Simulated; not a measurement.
# K_Al in Al2O3 (R-3c), charge −1, part 2 of 2

One charge state (−1) of a substitutional impurity in Al2O3 (R-3c), run in a cell of 80 host atoms with 1 Al taken out and 1 K put in.

Plane-wave PAW DFT, PBEsol; relaxation and single points of a defect supercell at fixed charge in a uniform background.

So far: The structure; Relaxing the atoms, PBEsol.

## (3) Single point on the relaxed structure

Level of this step: plane-wave PAW DFT, PBEsol; single point of a charged defect supercell on the structure relaxed with PBEsol; PAW set soft_1.

Defect states can disperse in a cell of this size, so the energy is taken again at a 2×2×2 shifted mesh, on the relaxed structure. This run also reports how far each state near the gap is spread, and the spin density at the nuclei.

The sampling is now a 2×2×2 shifted mesh.

Contents of qm1_M1.point/input.yaml:

```yaml
crystal:
  checkpoint: "../qm1_M1.relax.run"
  host: checkpoint
total_charge: -1
basis:
  ecutwfc: 420
  xc_grid: 2
hamiltonian:
  xc: pbesol
  pseudopotentials: { kind: paw, paw: { folder: soft_1 }, xc_functional: pbe }
kpoints:
  mp_grid: { grid: [2, 2, 2], shift: [0.5, 0.5, 0.5] }
magnetization:
  spin_polarized: true
  initial_magnetization: 1
  spin_locking: { lock_magnetization: hard }
scf:
  occupations: { method: fermi_dirac, width: 0.01 }
  max_iter: 60
output:
  forces: true
  eigenvalues: true
  charged_corrections:
    epsilon: [3.29, 3.29, 3.26]
    static_epsilon: [9.66, 9.66, 11.75]
    defect_position: [0.426023, 0.426023, 0.426023]
  eigenstates: { localisation: true }
  populations: true
  efg: {}
checkpoint:
  read: "../qm1_M1.relax.run"
  write: "../qm1_M1.point.run"
  compress: false
  write_wavefunctions: false
  write_every: 100000
```

Launch:

```bash
dft run input.yaml --threads 4 --pin off --max-ram 7536MiB --backend cpu --events-out ev --progress --plain --runs-dir out
```

Numbers of over 12 decimals in the logs are rounded to 6 here.

Log:

```text
[...]
crystal.checkpoint: the structure is that of <dir>, a `relax` run, at its step 15: its result, under pbesol at a charge of -1 e; 80 atoms read, 0 with a starting moment; crystal.structure_sha256 for this input is
[...]
Crystal: 80 atoms, lattice volume = 684.717 Å³
Basis set: ecut = 420 eV, 13355 PW (Γ), exchange–correlation on 144×144×144 points (8 copies of the dense FFT grid, shifted against one another)
Bands: 276, of which v1, the nominal top of the filled ones, is band 196 counted from 1 (195 counted from 0)
Symmetry: 1 space group operations
[...]
k-points: 4 of 8 (time reversal used)
[...]
Stability of the state it starts from, as read at its close in the collinear treatment: not read negative (Ritz values of 1 − χ₀K, real part plus size of imaginary part, from 0.99 to 1.0, by its mixing steps under no symmetry); [...]
Starting moments: Σ|m| = 1 μB on 80 of 80 sites; this step starts from the density that it was given
[...]
iter 1 solved again at ethr=6.56e-5 eV; its pass at ethr=3.10e-3 eV (dr2=2.57e-1 eV) is discarded
[...]
SCF iter  13: F=-44803.337666 eV  HF=-44803.337666 eV  |F-HF|=1.94e-9  |Δ(HF+E_count)|=   1.14e-9  Δρ=4.50e-7 (↑7.00e-8 ↓4.50e-7)  dr2=2.31e-9  dr2_m=2.62e-10  M=1.000 μB ∫|m|=1.072 μB  ethr=6.61e-12  ⟨swp⟩=2.0  Hψ=3612  notcnv=0
SCF 1 converged in 13 iterations: F = -44803.337666 eV  dr2 = 2.31e-9
[...]
SCF converged after 13 iterations
[...]
Magnetization: 1.0000 μB (196.0000 up, 195.0000 down)
Absolute magnetization: 1.0732 μB (∫|ρ↑−ρ↓|, with the PAW one-centre terms)
[...]
Per-site moments (μB) at R_I (Å): [(-0.000120129, 0.778523), (0.048262, 0.873471), (-1.5800803797120705e-5, 0.765943), [... 77 left out ...]
Free energy (F): -44803.337666 eV
[...]
Internal energy: -44803.334974 eV  (E = F + TS)
E sigma→0 (E₀):  -44803.336320 eV
Entropy (-TS):   -0.002692 eV (-0.034 meV/atom)
Fermi energy:    8.410702 (↑ 11.099377, ↓ 8.410702) eV
[...]
--- Forces (eV/Å), atoms counted from 1 ---
  atom   1  Al     0.00941252    -0.01728499     0.00717442
  atom   2  K     -0.32152143    -0.06010753    -0.02223175
  [... 15 atoms left out ...]
  atom  18  O     -0.00998139    -0.00082655    -0.00174451
  [... 1 atom left out ...]
  atom  20  O     -0.05317185    -0.08412788    -0.05440435
  [... 4 atoms left out ...]
  atom  25  O      0.00158504     0.00474370     0.02168344
  atom  26  O      0.10488265     0.08381026    -0.01766262
  [... 6 atoms left out ...]
  atom  33  Al    -0.05847796     0.09097007    -0.14776776
  [... 13 atoms left out ...]
  atom  47  O     -0.00022893    -0.01257694     0.00747669
  [... 1 atom left out ...]
  atom  49  O     -0.07415611     0.02843877     0.05966123
  [... 13 atoms left out ...]
  atom  63  Al    -0.00168910     0.00373944     0.03034323
  [... 17 atoms left out ...]
  max |Σ_I F_I| component: 4.16e-5 eV/Å
--- PAW observables at the nuclei: V_zz in 10²¹ V/m², potentials from the cell's mean, atoms counted from 1 ---
  atom   1  Al V_zz =    +0.360029   η = 0.1363   by run symmetry: allowed
            electrostatic potential = -1231.993523 V   contact ρ = 10081.534700 e/Å³   contact ρ_s (e/Å³): all electrons -0.005794, valence -0.005902
  atom   2  K  V_zz =    -2.574383   η = 0.5050   by run symmetry: allowed
[...]
atom  18  O  V_zz =    -5.418937   η = 0.6115   by run symmetry: allowed
[...]
atom  20  O  V_zz =    +3.610291   η = 0.9576   by run symmetry: allowed
[...]
atom  25  O  V_zz =    -5.193175   η = 0.5938   by run symmetry: allowed
[...]
atom  26  O  V_zz =    +3.406803   η = 0.7925   by run symmetry: allowed
[...]
atom  33  Al V_zz =    +0.990785   η = 0.8934   by run symmetry: allowed
[...]
atom  47  O  V_zz =    -5.429867   η = 0.6199   by run symmetry: allowed
[...]
atom  49  O  V_zz =    -2.916702   η = 0.9288   by run symmetry: allowed
[...]
atom  63  Al V_zz =    +0.958922   η = 0.8566   by run symmetry: allowed
[...]
F Makov-Payne    = n/a  (the rows are of the electrons' constant alone; dft place-levels tells what screens the charge)
[...]
--- Band table (eV; the first three rows and the last of 8) ---
[...]
[... further k-points left out ...]
--- Löwdin populations: 80 sites ---
  site symbol       q [e]    m [muB]
     0     Al      1.7797    -0.0007
     1      K      8.0192     0.0425
  [... 15 atoms left out ...]
    17      O      6.8299     0.0116
  [... 1 atom left out ...]
    19      O      6.8155     0.1266
  [... 4 atoms left out ...]
    24      O      6.8262     0.0155
    25      O      6.7963     0.1621
  [... 6 atoms left out ...]
    32     Al      1.7617    -0.0028
  [... 13 atoms left out ...]
    46      O      6.8319     0.0103
  [... 1 atom left out ...]
    48      O      6.7259     0.3046
  [... 13 atoms left out ...]
    62     Al      1.7635    -0.0031
  [... 17 atoms left out ...]
  spilling = 0.008105 (of n_electrons = 391.000000)
```

Run time: 3.1 min. Hardware: 4 threads of Arm Neoverse V1, shared host; peak memory 4 GiB.

Reading the cycles: dr2 is the Hartree energy of the density residual (eV), the measure of convergence; HF is the Harris–Foulkes estimate of the energy, which meets the free energy F at convergence.

Under PBEsol at a 2×2×2 shifted mesh the largest force component on this structure is 0.32 eV/Å, so it isn't at rest in these settings.

From eigenstates.tsv, first k-point; energies on the run's zero. The participation number counts the atoms that a state is spread over, of 80; bands count from 0.

```csv
spin,band,energy (eV),occupation,participation,largest share on,share
down,188,7.449,1.00,47.8,O46,0.04
down,189,7.482,1.00,38.4,O6,0.05
down,190,7.685,1.00,17.5,O20,0.13
down,191,7.792,1.00,9.5,O47,0.20
down,192,7.862,1.00,8.8,O18,0.21
down,193,7.945,1.00,12.7,O25,0.17
down,194,8.424,0.22,6.5,O20,0.27
down,195,8.621,0.00,5.7,O49,0.34
down,196,14.028,0.00,77.0,O65,0.02
down,197,15.491,0.00,77.1,O50,0.02
down,198,16.411,0.00,64.6,O50,0.03
up,190,7.468,1.00,36.8,O20,0.06
up,191,7.735,1.00,12.2,O47,0.18
up,192,7.810,1.00,8.8,O18,0.27
up,193,7.852,1.00,6.0,O25,0.37
up,194,8.137,1.00,10.6,O20,0.20
up,195,8.180,1.00,9.5,O26,0.25
up,196,14.019,0.00,77.1,O65,0.02
up,197,15.482,0.00,77.1,O50,0.02
up,198,16.406,0.00,64.5,O50,0.03
up,199,16.581,0.00,61.0,O50,0.04
up,200,16.606,0.00,61.3,O16,0.04
```

Löwdin populations of the atoms near the centre, and their excess over far atoms of the same element, which can also hold differences between inequivalent host sites (the log counts sites from 0):

```csv
atom,distance from the centre (Å),electrons,excess
K2,0.52,8.019,-
O25,2.10,6.826,0.048
O18,2.12,6.830,0.052
O47,2.13,6.832,0.054
O20,2.24,6.816,0.037
O26,2.27,6.796,0.018
O49,2.34,6.726,-0.052
Al1,2.51,1.780,0.029
```

The largest moments in the atoms' spheres: O49 0.25, O80 0.14, O26 0.13, O20 0.10, O79 0.06, O76 0.06 μB.

Isotropic hyperfine couplings from the contact spin densities (Fermi contact term with core polarisation, no dipolar part), the largest:

```csv
atom,isotope,distance from the centre (Å),contact spin density (e/Å³),A (MHz)
O49,17O,2.34,0.158,-14.2
Al71,27Al,5.76,-0.0812,-14.0
O80,17O,4.26,0.138,-12.4
Al54,27Al,3.55,-0.0657,-11.4
Al53,27Al,2.82,-0.0462,-8.0
Al41,27Al,3.32,-0.0449,-7.8
Al64,27Al,3.53,-0.0354,-6.1
O26,17O,2.27,0.0652,-5.9
Al34,27Al,3.53,-0.0292,-5.0
Al21,27Al,3.29,-0.0278,-4.8
```

From the caveats of place-levels on the PBEsol run of this state at a 2×2×2 shifted mesh, each cut to its opening words:

- charge −1 (1 μB): it parts from the run at its places by a charge that spreads by about 2.3 Å along one vector (1.4 Å or more is wide), by its potential at epsilon [3.29, 3.29, [...]
- charge −1 (1 μB): its alignment with the host at atomic sites is doubtful: the mean over the far sites moves by -0.0962 eV from their farther parts to their nearer, more than [...]
- charge −1 (1 μB): its displacements don't fall off away from the defect: farther atoms stand 0.022 Å off the host's places

## (4) Outcome

```
charge                                                                 : −1
total moment                                                           : 1.00 μB, locked in the input
energy gained in the first finished relaxation of this state as set up : 9.20 eV, from the randomly displaced start
largest displacement from the ideal sites                              : 0.53 Å
neighbours of K2                                                       : O 2.12, O 2.15, O 2.16, O 2.47, O 2.48, O 2.53 Å
correction by place-levels, image charge and alignment (PBEsol)        : 0.17 eV
move of K2 off its site                                                : 0.53 Å
states at the filling edge                                             : filled in part
largest moment in an atom's sphere                                     : 0.25 μB on O49
```

At charge −1 the cell relaxes by 9.20 eV from its start (a figure that depends in part on that start) in its first finished relaxation; after the last one (PBEsol) atoms stand up to 0.53 Å from the ideal sites. place-levels (PBEsol) holds charge −1 at 1 μB, and puts (0/−1) at 0.96 eV and (−1/−2) at 1.64 eV above the valence top, with a gap of 6.04 eV. The energy fell by 9.205 eV from the randomly displaced start; against the sites as typed, K2 ends farthest off, by 0.53 Å, once the mean shift is taken out. Against a neutral run at the same places, place-levels reads the difference in charge as wide (2.25 Å where it is widest against the cell, wide from 1.36 Å); the carrier so read can be that of either run. Under PBEsol at a 2×2×2 shifted mesh, some levels at the filling edge are filled in part, under a smearing of 0.01 eV. Limits: PBEsol makes the gap too small and tends to spread out bound carriers; force components of up to 0.32 eV/Å remain in a run at the final settings.

[Logs are printed without paths, hosts, clocks, repeated set-up lines and the standing remarks that a program may print on its own settings, such as how far it seeks lower states.]

[Hosts, paths, dates, database ids (printed as entryN), source tags and the programs' standing remarks are cut or masked in the printed files.]

[A defect's name tells the site on which it was built; relaxed atoms can leave that site.]

[For some hosts the program warned that the k-mesh of the response run may be too coarse for force constants and the static dielectric constant; such warnings are not shown here.]
